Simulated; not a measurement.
# Mg_i (6-fold void) (+1) in a 54-atom cell of MgS (F-43m), part 2 of 2

How does the lattice of MgS (F-43m) respond to Mg_i (6-fold void) at charge +1, and which states lie at the filling edge? The model is a cell of 54 host atoms with 1 Mg put in.

Plane-wave PAW DFT, r2SCAN; relaxation and single points of a defect supercell at fixed charge in a uniform background.

So far: Starting point; Geometry, r2SCAN.

### Step 3. Single point

Level of this step: plane-wave PAW DFT, r2SCAN; single point of a charged defect supercell on the structure relaxed with r2SCAN; PAW set soft_1.

The relaxed structure is kept and the sampling changed to a 2×2×2 shifted mesh. This run also reports how far each state near the gap is spread, and the spin density at the nuclei.

The sampling is now a 2×2×2 shifted mesh.

Contents of qp1_M1.point/input.yaml:

```yaml
crystal:
  checkpoint: "../qp1_M1.relax.run"
  host: checkpoint
total_charge: 1
basis:
  ecutwfc: 500
  xc_grid: 2
hamiltonian:
  xc: r2scan
  pseudopotentials: { kind: paw, paw: { folder: soft_1 } }
kpoints:
  mp_grid: { grid: [2, 2, 2], shift: [0.5, 0.5, 0.5] }
magnetization:
  spin_polarized: true
  initial_magnetization: 1
  spin_locking: { lock_magnetization: hard }
scf:
  occupations: { method: fermi_dirac, width: 0.01 }
  max_iter: 100
output:
  forces: true
  eigenvalues: true
  charged_corrections:
    epsilon: 4.14
    static_epsilon: 6.73
    defect_position: [0.708333, 0.208333, 0.208333]
  eigenstates: { localisation: true }
  populations: true
  efg: {}
checkpoint:
  read: "../qp1_M1.relax.run"
  write: "../qp1_M1.point.run"
  compress: false
  write_wavefunctions: false
  write_every: 100000
```

On the command line:

```console
dft run input.yaml --threads 4 --pin off --max-ram 15073MiB --backend cpu --events-out ev --progress --plain --runs-dir out
```

Numbers of over 12 decimals in the logs are rounded to 6 here.

Output:

```text
[...]
crystal.checkpoint: the structure is that of <dir>, a `relax` run, at its step 17: its result, under r2scan at a charge of 1 e; 55 atoms read, 0 with a starting moment; crystal.structure_sha256 for this input is
[...]
Crystal: 55 atoms, lattice volume = 1226.153 Å³
Basis set: ecut = 500 eV, 30923 PW (Γ), exchange–correlation on 180×180×180 points (8 copies of the dense FFT grid, shifted against one another)
Bands: 276, of which v1, the nominal top of the filled ones, is band 221 counted from 1 (220 counted from 0)
Symmetry: 1 space group operations
[...]
k-points: 4 of 8 (time reversal used)
[...]
Stability of the state it starts from, as read at its close in the collinear treatment: not read, because the mixer in use, unlike msr1, does not test its closes by its own steps (another_mixer); its run was given moments
Starting moments: Σ|m| = 1 μB on 55 of 55 sites; this step starts from the density that it was given
[...]
SCF iter  11: F=-78488.309884 eV  HF=-78488.309884 eV  |F-HF|=2.47e-9  |Δ(HF+E_count)|=   2.33e-8  Δρ=2.97e-7 (↑2.82e-7 ↓2.97e-7)  dr2=3.57e-9  dr2_τ=6.09e-11  dr2_m=6.28e-11  M=1.000 μB ∫|m|=1.093 μB  ethr=5.89e-12  ⟨swp⟩=3.6  Hψ=5056  notcnv=0
SCF 1 converged in 11 iterations: F = -78488.309884 eV  dr2 = 3.57e-9
[...]
this state was not tested for a lower state beside it, because the mixer in use, unlike msr1, does not test its closes by its own steps (another_mixer; see scf.mixing.algorithm and scf.lower_state_search)
SCF converged after 11 iterations
Magnetization: 1.0000 μB (221.0000 up, 220.0000 down)
Absolute magnetization: 1.0881 μB (∫|ρ↑−ρ↓|, with the PAW one-centre terms)
[...]
Per-site moments (μB) at R_I (Å): [(0.00291666, 0.983000), (-0.000333075, 1.011599), (0.00294901, 0.982796), [... 52 left out ...]
Free energy (F): -78488.309884 eV
[...]
Internal energy: -78488.309884 eV  (E = F + TS)
E sigma→0 (E₀):  -78488.309884 eV
Fermi energy:    7.048952 (↑ 7.092156, ↓ 5.130388) eV
[...]
--- Forces (eV/Å), atoms counted from 1 ---
  atom   1  Mg     0.01025158     0.00301573     0.00401220
  atom   2  S     -0.02270042     0.02199840     0.02154944
  [... 19 atoms left out ...]
  atom  22  S     -0.00840898    -0.00818927    -0.02122829
  [... 4 atoms left out ...]
  atom  27  Mg    -0.01213623     0.01300744     0.01320864
  [... 10 atoms left out ...]
  atom  38  S     -0.02746764    -0.02184306    -0.01740603
  atom  39  Mg     0.01147827    -0.01598755     0.01084629
  atom  40  S      0.02344248     0.00964329     0.02672881
  [... 2 atoms left out ...]
  atom  43  Mg     0.01047312     0.01131800    -0.01748796
  atom  44  S      0.02893125     0.03097846     0.00939132
  atom  45  Mg     0.00857048    -0.00308527    -0.00217817
  [... 9 atoms left out ...]
  atom  55  Mg    -0.01092220    -0.01541468    -0.01461469
  max |Σ_I F_I| component: 2.30e-2 eV/Å
--- PAW observables at the nuclei: V_zz in 10²¹ V/m², potentials from the cell's mean, atoms counted from 1 ---
  [... 2 lines on atoms farther from the defect left out ...]
  atom   2  S  V_zz =    +2.109495   η = 0.0045   by run symmetry: allowed
            electrostatic potential = -1629.727369 V   contact ρ = 19864.506879 e/Å³   contact ρ_s (e/Å³): all electrons +0.034784, valence +0.034330
  [... 38 lines on atoms farther from the defect left out ...]
  atom  22  S  V_zz =    -0.522879   η = 0.5775   by run symmetry: allowed
[...]
atom  27  Mg V_zz =    +0.278483   η = 0.0537   by run symmetry: allowed
[...]
atom  38  S  V_zz =    +2.086297   η = 0.2119   by run symmetry: allowed
[...]
atom  39  Mg V_zz =    +1.522049   η = 0.8010   by run symmetry: allowed
[...]
atom  40  S  V_zz =    +2.137363   η = 0.1693   by run symmetry: allowed
[...]
atom  43  Mg V_zz =    +1.523230   η = 0.8006   by run symmetry: allowed
[...]
atom  44  S  V_zz =    +2.138597   η = 0.1683   by run symmetry: allowed
[...]
atom  45  Mg V_zz =    +1.584261   η = 0.7187   by run symmetry: allowed
[...]
atom  55  Mg V_zz =    -0.868975   η = 0.0285   by run symmetry: allowed
[...]
--- Charged-cell corrections in eV (Makov–Payne, q = +1.000 e, ε = 4.140 of the electrons, 6.730 with the ions) ---
[...]
E_corr1          = +0.469295  (monopole, q²α_M/2εL)
  F Makov-Payne    = n/a  (the rows are of the electrons' constant alone; dft place-levels tells what screens the charge)
[...]
--- Band table (eV; the first three rows and the last of 8) ---
[...]
[... further k-points left out ...]
--- Löwdin populations: 55 sites ---
  site symbol       q [e]    m [muB]
     0     Mg      8.5654     0.0023
     1      S      7.3026     0.0037
  [... 19 atoms left out ...]
    21      S      7.3093     0.0070
  [... 4 atoms left out ...]
    26     Mg      8.5649     0.0118
  [... 10 atoms left out ...]
    37      S      7.2794     0.0258
    38     Mg      8.5904     0.0281
    39      S      7.2782     0.0273
  [... 2 atoms left out ...]
    42     Mg      8.5904     0.0281
    43      S      7.2782     0.0273
    44     Mg      8.5976     0.0357
  [... 9 atoms left out ...]
    54     Mg      8.6459     0.0907
  spilling = 0.008579 (of n_electrons = 441.000000)
```

Wall time 7.8 min (4 threads of Arm Neoverse V1, shared host); peak memory 8.4 GiB; 30 min of CPU time.

Under r2SCAN at a 2×2×2 shifted mesh the largest force component on this structure is 0.03 eV/Å.

From eigenstates.tsv, first k-point; energies on the run's zero. The participation number counts the atoms that a state is spread over, of 55; bands count from 0.

```
spin  band  energy (eV)  occupation  participation  largest share on  share
down   214        2.736        1.00           26.2               S10   0.07
down   215        2.739        1.00           22.5               S10   0.13
down   216        2.796        1.00           31.4               S36   0.06
down   217        2.803        1.00           29.9               S10   0.06
down   218        2.952        1.00           27.0               S30   0.07
down   219        2.965        1.00           25.9               S10   0.07
down   220        7.293        0.00           44.6              Mg55   0.05
down   221        7.743        0.00           42.7              Mg55   0.06
down   222        7.772        0.00           41.9              Mg55   0.05
down   223        7.783        0.00           40.6              Mg55   0.06
down   224        8.143        0.00           37.5              Mg55   0.07
  up   215        2.734        1.00           22.1               S10   0.13
  up   216        2.790        1.00           31.2               S36   0.06
  up   217        2.797        1.00           29.5               S10   0.06
  up   218        2.947        1.00           26.8               S30   0.07
  up   219        2.960        1.00           25.6               S10   0.07
  up   220        6.703        1.00           14.9              Mg55   0.16
  up   221        7.380        0.00           41.3              Mg19   0.06
  up   222        7.757        0.00           42.5              Mg55   0.05
  up   223        7.761        0.00           39.8              Mg55   0.06
  up   224        8.001        0.00           46.5              Mg19   0.05
  up   225        8.131        0.00           37.3              Mg55   0.07
```

Under r2SCAN at the first k-point of a 2×2×2 shifted mesh, the highest filled state is spin up, spread over 15 of 55 atoms, and the lowest empty one, 0.59 eV above it, is spin down, spread over 45 of 55 atoms.

Valence electrons by atom (Löwdin), nearest atoms first, with the excess over far atoms of the same element, which can also hold differences between inequivalent host sites (the log counts sites from 0):

```
atom  distance from the centre (Å)  electrons  excess
Mg55                          1.09      8.646   0.084
 S38                          2.40      7.279  -0.033
Mg45                          2.40      8.598   0.035
 S40                          2.41      7.278  -0.034
 S44                          2.41      7.278  -0.034
Mg39                          2.43      8.590   0.028
Mg43                          2.43      8.590   0.028
  S2                          3.54      7.303  -0.010
```

The atoms' spheres hold 0.26 of the 1 μB, none over 0.04 μB.

Contact couplings A = (2/3) μ0 ge μB gN μN ρs / (2S h), for each element's most abundant magnetic isotope:

```
atom  isotope  distance from the centre (Å)  contact spin density (e/Å³)  A (MHz)
 S44      33S                          2.41                         1.46     74.1
 S40      33S                          2.41                         1.46     74.1
 S38      33S                          2.40                         1.35     68.8
Mg55     25Mg                          1.09                        0.865    -35.1
 S28      33S                          3.77                        0.328     16.7
 S26      33S                          3.77                        0.305     15.5
 S22      33S                          3.77                        0.305     15.5
Mg45     25Mg                          2.40                        0.218     -8.9
 S54      33S                          6.13                        0.168      8.6
 S50      33S                          6.12                        0.139      7.1
```

From the caveats of place-levels on the r2SCAN run of this state at a 2×2×2 shifted mesh, each cut to its opening words:

- charge +1 (1 μB): it parts from the run at its places by a charge that spreads by about 2.1 Å along one vector (1.7 Å or more is wide), by the spins about the atoms, where the [...]
- charge +1 (1 μB): flagged: stability check not made

### Step 4. Summary of results

```yaml
charge: +1
total_moment: 1.00 μB, locked in the input
energy_gained_in_the_first_finished_relaxation_of_this_state_as_set_up: 3.13 eV, from the start as set up
largest_displacement_from_the_places_given_at_the_start: 1.09 Å
neighbours_of_mg55: S 2.43, S 2.43, S 2.43, S 2.45, Mg 2.86, Mg 2.89, Mg 2.89 Å
highest_filled_state_at_the_first_k_point: spin up, spread over 15 of 55 atoms
lowest_empty_state_at_the_first_k_point: 0.59 eV above it, spin down, spread over 45 of 55 atoms
```

**Reading.** At charge +1 the cell relaxes by 3.13 eV from its start (a figure that depends in part on that start) in its first finished relaxation; after the last one (r2SCAN) atoms stand up to 1.09 Å from the places given at the start; at the first k-point the highest filled state is spread over 15 of 55 atoms and the lowest empty one lies 0.59 eV above it. place-levels (r2SCAN) holds charge +1 at 1 μB, and puts (+2/+1) at 3.48 eV and (+1/0) at 4.03 eV above the valence top, with a gap of 4.14 eV. The energy fell by 3.130 eV from the randomly displaced start; against the sites as typed, Mg55 ends farthest off, by 1.09 Å, once the mean shift is taken out. Mg55 ends 1.09 Å from where it was put, so the defect's name tells the start alone. Against a neutral run at the same places, place-levels reads the difference in charge as wide (2.08 Å where it is widest against the cell, wide from 1.70 Å); the carrier so read can be that of either run. Limits: r2SCAN makes the gap too small and tends to spread out bound carriers.

[Logs are printed without paths, hosts, clocks, repeated set-up lines and the standing remarks that a program may print on its own settings, such as how far it seeks lower states.]

[Hosts, paths, dates, database ids (printed as entryN), source tags and the programs' standing remarks are cut or masked in the printed files.]

[A defect's name tells the site on which it was built; relaxed atoms can leave that site.]

[For some hosts the program warned that the k-mesh of the response run may be too coarse for force constants and the static dielectric constant; such warnings are not shown here.]
